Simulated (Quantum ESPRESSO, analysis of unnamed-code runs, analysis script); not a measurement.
## AlN (P6_3mc):Al_N, transition levels from a 72-atom cell (Quantum ESPRESSO)

Aim: transition levels and formation energies of Al_N in AlN (P6_3mc), from a cell of 72 host atoms with 1 N taken out and 1 Al put in.

Program: Quantum ESPRESSO 7.5. Level of theory: Quantum ESPRESSO plane-wave DFT, PBEsol, GBRV 1.5 PBEsol potentials. Results are calculated unless marked as measured.

### 1. The structure

The cell holds 72 atoms: 37 Al and 35 N. Cell: a = 9.345 Å, b = 9.345 Å, c = 9.978 Å, α = 90.0°, β = 90.0°, γ = 120.0°. It derives from AlN (space group P6_3mc). Nearest the centre at fractional (0.556, 0.444, 0.440): Al35 at 0.00 Å, Al58 at 1.89 Å, Al26 at 1.89 Å, Al34 at 1.89 Å, Al33 at 1.90 Å, N64 at 3.08 Å, N60 at 3.08 Å, N28 at 3.08 Å.

As a file:

```xyz
72
Lattice="9.3450 0.0000 0.0000 -4.6725 8.0930 0.0000 0.0000 0.0000 9.9778" Properties=species:S:1:pos:R:3 pbc="T T T"
Al    1.5575    0.8992    2.4901
Al    0.0000    1.7984    4.9845
N     1.5575    0.8992    4.3946
N     0.0000    1.7984    1.9002
Al    1.5575    0.8992    7.4790
Al    0.0000    1.7984    9.9734
N     1.5575    0.8992    9.3835
N     0.0000    1.7984    6.8891
Al    0.0000    3.5969    2.4901
Al   -1.5575    4.4961    4.9845
N     0.0000    3.5969    4.3946
N    -1.5575    4.4961    1.9002
Al    0.0000    3.5969    7.4790
Al   -1.5575    4.4961    9.9734
N     0.0000    3.5969    9.3835
N    -1.5575    4.4961    6.8891
Al   -1.5575    6.2945    2.4901
Al   -3.1150    7.1938    4.9845
N    -1.5575    6.2945    4.3946
N    -3.1150    7.1938    1.9002
Al   -1.5575    6.2945    7.4790
Al   -3.1150    7.1938    9.9734
N    -1.5575    6.2945    9.3835
N    -3.1150    7.1938    6.8891
Al    4.6725    0.8992    2.4901
Al    3.1150    1.7984    4.9845
N     4.6725    0.8992    4.3946
N     3.1150    1.7984    1.9002
Al    4.6725    0.8992    7.4790
Al    3.1150    1.7984    9.9734
N     4.6725    0.8992    9.3835
N     3.1150    1.7984    6.8891
Al    3.1150    3.5969    2.4901
Al    1.5575    4.4961    4.9845
Al    3.1150    3.5969    4.3946
N     1.5575    4.4961    1.9002
Al    3.1150    3.5969    7.4790
Al    1.5575    4.4961    9.9734
N     3.1150    3.5969    9.3835
N     1.5575    4.4961    6.8891
Al    1.5575    6.2945    2.4901
Al    0.0000    7.1938    4.9845
N     1.5575    6.2945    4.3946
N     0.0000    7.1938    1.9002
Al    1.5575    6.2945    7.4790
Al    0.0000    7.1938    9.9734
N     1.5575    6.2945    9.3835
N     0.0000    7.1938    6.8891
Al    7.7875    0.8992    2.4901
Al    6.2300    1.7984    4.9845
N     7.7875    0.8992    4.3946
N     6.2300    1.7984    1.9002
Al    7.7875    0.8992    7.4790
Al    6.2300    1.7984    9.9734
N     7.7875    0.8992    9.3835
N     6.2300    1.7984    6.8891
Al    6.2300    3.5969    2.4901
Al    4.6725    4.4961    4.9845
N     6.2300    3.5969    4.3946
N     4.6725    4.4961    1.9002
Al    6.2300    3.5969    7.4790
Al    4.6725    4.4961    9.9734
N     6.2300    3.5969    9.3835
N     4.6725    4.4961    6.8891
Al    4.6725    6.2945    2.4901
Al    3.1150    7.1938    4.9845
N     4.6725    6.2945    4.3946
N     3.1150    7.1938    1.9002
Al    4.6725    6.2945    7.4790
Al    3.1150    7.1938    9.9734
N     4.6725    6.2945    9.3835
N     3.1150    7.1938    6.8891
```

Known beforehand: the electronic dielectric constant, (4.51, 4.51, 4.73) along x, y and z, and the static one, (8.19, 8.19, 9.69) along x, y and z, from a response run on this crystal (DFPT, PBEsol, ph.x of Quantum ESPRESSO) at that run's own cell.

The cell's shortest repeat is 9.3 Å.

### 2. Quantum ESPRESSO: the charge states

Each charge needs its own total energy at its own relaxed structure. These runs start from structures relaxed at a lower cutoff in the same cell. A uniform background keeps charged cells neutral.

Method: Quantum ESPRESSO plane-wave DFT, PBEsol, GBRV 1.5 PBEsol potentials. One state in full; the table below says how the others differ.

Input file pw.in:

```
&CONTROL
  calculation = 'relax'
  prefix = 'pwscf'
  outdir = './tmp'
  pseudo_dir = './pseudo'
  tprnfor = .true.
  disk_io = 'low'
  nstep = 70
  forc_conv_thr = 0.00097
  etot_conv_thr = 0.0001
/
&SYSTEM
  ibrav = 0
  nat = 72
  ntyp = 2
  ecutwfc = 40
  ecutrho = 324
  nbnd = 148
  occupations = 'fixed'
  tot_charge = -2
  nosym = .true.
/
&ELECTRONS
  conv_thr = 7d-08
  electron_maxstep = 100
  mixing_beta = 0.5
/
&IONS
  ion_dynamics = 'bfgs'
/
ATOMIC_SPECIES
Al    26.9815 al_pbesol_v1.uspp.F.UPF
N     14.0070 n_pbesol_v1.2.uspp.F.UPF
CELL_PARAMETERS angstrom
   9.3449669907   -0.0000000009    0.0000000000
  -4.6724836458    8.0929788935    0.0000000000
   0.0000000000    0.0000000000    9.9778323650
ATOMIC_POSITIONS crystal
Al     0.2281649395    0.1141415894    0.2514764174
Al     0.1161401065    0.2243639895    0.4991524950
N      0.2141493184    0.1010762067    0.4415271155
[... 7 atom lines left out ...]
N      0.2137761112    0.4463780393    0.4415608069
[... 14 atom lines left out ...]
Al     0.4298596649    0.1920171509    0.5147587493
N      0.5530821534    0.1001758871    0.4413894556
[... 5 atom lines left out ...]
Al     0.5560359007    0.4439132722    0.2008541451
Al     0.4297300130    0.5701622922    0.5144310413
Al     0.5552787476    0.4438144571    0.4279596703
[... 1 atom line left out ...]
Al     0.5556715095    0.4440335287    0.7110659492
[... 5 atom lines left out ...]
N      0.5534851585    0.7859670169    0.4411727579
[... 14 atom lines left out ...]
Al     0.8074891922    0.5700333726    0.5142310869
N      0.8995222710    0.4467629905    0.4411518000
[... 7 atom lines left out ...]
N      0.8988011063    0.7858241393    0.4412414527
[... 4 atom lines left out ...]
N      0.7781691576    0.8888944885    0.6907200379
K_POINTS crystal
1
0.25 0.25 0.25 1.0
```

Input file pp_potential.in:

```
&INPUTPP
  prefix = 'pwscf'
  outdir = './tmp'
  filplot = 'potential.dat'
  plot_num = 11
/
&PLOT
  nfile = 1
  filepp(1) = 'potential.dat'
  iflag = 3
  output_format = 6
  fileout = 'potential.cube'
/
```

Launch:

```sh
> OMP_NUM_THREADS=1 mpirun -n 4 pw.x -in pw.in > pw.out
> OMP_NUM_THREADS=1 mpirun -n 4 pp.x -in pp_potential.in > pp_potential.out
```

The program printed:

```text
[shortened: banners, details of potentials and solvers, and blank lines are left out]
     bravais-lattice index     =            0
     lattice parameter (alat)  =      17.6594  a.u.
     unit-cell volume          =    5092.3587 (a.u.)^3
     number of atoms/cell      =           72
     number of atomic types    =            2
     number of electrons       =       288.00
     number of Kohn-Sham states=          148
     kinetic-energy cutoff     =      40.0000  Ry
     charge density cutoff     =     324.0000  Ry
     scf convergence threshold =      7.0E-08
     mixing beta               =       0.5000
     number of iterations used =            8  plain     mixing
     energy convergence thresh.=      1.0E-04
     force convergence thresh. =      9.7E-04
     Exchange-correlation= SLA  PW   PSX  PSC
                           (   1   4  10   8   0   0   0)
     nstep                     =           70
     crystal axes: (cart. coord. in units of alat)
               a(1) = (   1.000000  -0.000000   0.000000 )
               a(2) = (  -0.500000   0.866025   0.000000 )
               a(3) = (   0.000000   0.000000   1.067723 )
     PseudoPot. # 1 for Al read from file:
     al_pbesol_v1.uspp.F.UPF
     Pseudo is Ultrasoft + core correction, Zval =  3.0
[...]
PseudoPot. # 2 for N  read from file:
     n_pbesol_v1.2.uspp.F.UPF
     Pseudo is Ultrasoft + core correction, Zval =  5.0
     atomic species   valence    mass     pseudopotential
     Al                3.00    26.98150     Al( 1.00)
     N                 5.00    14.00700     N ( 1.00)
     No symmetry found
     site n.     atom                  positions (alat units)
[...]
ATOMIC_POSITIONS (crystal)
Al               0.2281664659        0.1141450014        0.2514724041
[...]
Self-consistent Calculation
[...]
k = 0.2500 0.4330 0.2341 ( 21770 PWs)   bands (ev):
[...]
highest occupied, lowest unoccupied level (ev):    10.0503   11.9563
!    total energy              =    -955.30547802 Ry
[...]
convergence has been achieved in   7 iterations
     Forces acting on atoms (cartesian axes, Ry/au):
[...]
Total force =     0.002553     Total SCF correction =     0.000023
[...]
number of scf cycles    =   6
     number of bfgs steps    =   5
     energy             old  =    -955.3054671601 Ry
     energy             new  =    -955.3054780194 Ry
     CASE: energy            _new < energy            _old
     new trust radius        =       0.0062656128 bohr
[...]
ATOMIC_POSITIONS (crystal)
[...]
Self-consistent Calculation
[...]
k = 0.2500 0.4330 0.2341 ( 21770 PWs)   bands (ev):
    -7.9809  -7.6942  -7.5581  -7.4704  -7.2249  -7.0299  -6.7999  -6.7612
[...]
highest occupied, lowest unoccupied level (ev):    10.0488   11.9565
!    total energy              =    -955.30548821 Ry
[...]
convergence has been achieved in   7 iterations
     Forces acting on atoms (cartesian axes, Ry/au):
     atom    1 type  1   force =    -0.00002640   -0.00007160    0.00011080
[...]
Total force =     0.002203     Total SCF correction =     0.000021
[...]
bfgs converged in   7 scf cycles and   6 bfgs steps
[...]
End of BFGS Geometry Optimization
     Final energy             =    -955.3054882100 Ry
[...]
ATOMIC_POSITIONS (crystal)
Al               0.2281002052        0.1140583539        0.2514242388
[...]
JOB DONE.
```

The job ended after 4.1 min (4 MPI ranks of Arm Neoverse V2, shared host; peak memory 1.7 GiB).

The runs, on 4 MPI ranks of Arm Neoverse V2, shared host:

```csv
charge,moment held (μB),k-points,occupations,outcome,force calls,largest force component (eV/Å),time
−2,no spin,"one point at (¼, ¼, ¼)",fixed,converged,7,0.023,4.1 min
+2,no spin,"one point at (¼, ¼, ¼)",0.01 eV wide,converged,35,0.020,21 min
0,no spin,"one point at (¼, ¼, ¼)",0.01 eV wide,converged,3,0.017,1.9 min
−1,1,"one point at (¼, ¼, ¼)",fixed,converged,7,0.022,7.7 min
+1,1,"one point at (¼, ¼, ¼)",0.01 eV wide,converged,3,0.022,3.7 min
```

### 3. Corrections and levels

A charged cell interacts with its periodic copies and the background. The energy of a point charge, screened by the host's static dielectric constant, removes the leading part. The potential at far atoms (Gaussian weight of 0.7 Å), less the host's and less the model's, gives a shift, which enters times the charge.

The host is the defect-free supercell at the same k-points; band edges come from the unit cell, dense mesh. Chemical potentials: Al (fcc) and N (N2 molecule), in the same program.

Quantum ESPRESSO, by state, in eV:

```csv
charge,moment (μB),"energy over the host, electrons at the valence top",point-charge term,shift at far sites,its spread,correction
−2,0,200.263,1.044,0.083,0.174,0.878
+2,0,188.425,1.044,-0.146,0.206,0.752
0,0,194.232,0.000,-0.043,0.168,0.000
−1,1,197.099,0.261,0.036,0.124,0.225
+1,1,191.340,0.261,-0.102,0.210,0.159
```

Potentials at atomic sites for charge −2, some of the atoms:

```csv
atom,"distance from the model charge, at the starting site (Å)",potential less the host's (eV),point-charge model (eV)
Al34,2.165,0.581,0.510
N67,3.197,0.005,0.082
N27,3.204,0.000,0.081
N60,3.298,0.240,0.077
Al41,3.606,0.113,-0.010
Al57,3.612,0.113,-0.011
N8,4.380,-0.170,-0.128
Al5,4.444,-0.244,-0.135
Al10,4.799,-0.150,-0.094
N12,5.353,0.102,-0.171
N24,5.381,-0.263,-0.173
Al54,5.656,-0.158,-0.222
N31,5.904,-0.238,-0.210
Al21,6.230,-0.212,-0.220
N55,7.337,-0.130,-0.260
```

Levels between the charges obtained, the lowest state of each, in eV from the valence top:

```csv
level,corrected,uncorrected
(+2/+1),2.321,2.915
(+1/0),2.733,2.892
(0/−1),3.092,2.867
(−1/−2),3.817,3.164
```

Limit set by the element alone; other compounds of these elements are not counted. Chemical potentials from the elements' reference states: Al 0.00 eV, N -2.98 eV. Formation energies (Al-rich), with the Fermi level at the valence top and at the conduction bottom (gap 4.08 eV):

```csv
charge,at valence top (eV),at conduction bottom (eV),correction included (eV)
+2,3.57,11.72,0.75
+1,5.89,9.97,0.16
0,8.63,8.63,0.00
−1,11.72,7.64,0.23
−2,15.54,7.38,0.88
```

```csv
Fermi level (eV),lowest formation energy (eV)
0.00,3.57
0.37,4.31
0.74,5.05
1.11,5.79
1.48,6.53
1.85,7.27
2.22,8.02
2.59,8.49
2.96,8.63
3.33,8.38
3.71,8.01
4.08,7.38
```

Limit set by the element alone; other compounds of these elements are not counted. Chemical potentials from the elements' reference states: N 0.00 eV, Al -2.98 eV. Formation energy by charge state (N-rich; gap 4.08 eV):

```csv
charge,at valence top (eV),at conduction bottom (eV),correction included (eV)
+2,9.54,17.69,0.75
+1,11.86,15.93,0.16
0,14.59,14.59,0.00
−1,17.69,13.61,0.23
−2,21.50,13.35,0.88
```

```
Fermi level (eV)  lowest formation energy (eV)
            0.00                          9.54
            0.37                         10.28
            0.74                         11.02
            1.11                         11.76
            1.48                         12.50
            1.85                         13.24
            2.22                         13.99
            2.59                         14.45
            2.96                         14.59
            3.33                         14.35
            3.71                         13.98
            4.08                         13.35
```

### 4. What came out

| Item | Value |
| --- | --- |
| gap of the host | 4.08 eV |
| level (plus 2/plus 1) | 2.32 eV above the valence top |
| level (plus 1/0) | 2.73 eV above the valence top |
| level (0/minus 1) | 3.09 eV above the valence top |
| level (minus 1/minus 2) | 3.82 eV above the valence top |
| formation energy at charge plus 2, Fermi level at the valence top, the exchanged atoms from their elements | 6.55 eV |
| formation energy at charge plus 1, Fermi level at the valence top, the exchanged atoms from their elements | 8.88 eV |
| formation energy at charge 0, Fermi level at the valence top, the exchanged atoms from their elements | 11.61 eV |
| formation energy at charge minus 1, Fermi level at the valence top, the exchanged atoms from their elements | 14.70 eV |
| formation energy at charge minus 2, Fermi level at the valence top, the exchanged atoms from their elements | 18.52 eV |

**Reading.** With Quantum ESPRESSO, Al_N has (+2/+1) at 2.32, (+1/0) at 2.73, (0/−1) at 3.09 and (−1/−2) at 3.82 eV above the valence top, in a gap of 4.08 eV (charges −2 to +2 were run). The largest correction, 0.878 eV at charge −2, is 1.044 eV from the point charge and -0.166 eV from the shift. At this k-point the host supercell misses the unit cell's energy on a dense mesh by 0.016 eV an atom, so the levels may move on a mesh. The largest move off an ideal site is 0.5 Å at charge −2 and 1.0 Å at +2; each charge was relaxed from one start, so a lower structure may have been missed. At some charges Al35 ends up to 1.0 Å off the site that it was put on. The potential shift scatters over the far sites; times the charge that is up to 0.41 eV, a measure of how far the corrections hold. The elemental reference is the N2 molecule, taken at 0 K, with no correction of the binding and no zero-point energy. Limits: one k-point off the zone centre stands for the whole zone; PBEsol makes the gap too small and tends to spread out bound carriers.

[Logs are printed without paths, hosts, clocks, repeated set-up lines and the standing remarks that a program may print on its own settings, such as how far it seeks lower states.]

[Hosts, paths, dates, database ids (printed as entryN), source tags and the programs' standing remarks are cut or masked in the printed files.]

[Where a table of states has a column of steps, it counts the stored structures, which are thinned; the runs took as many ionic steps or more.]

[For some hosts the program warned that the k-mesh of the response run may be too coarse for force constants and the static dielectric constant; such warnings are not shown here.]
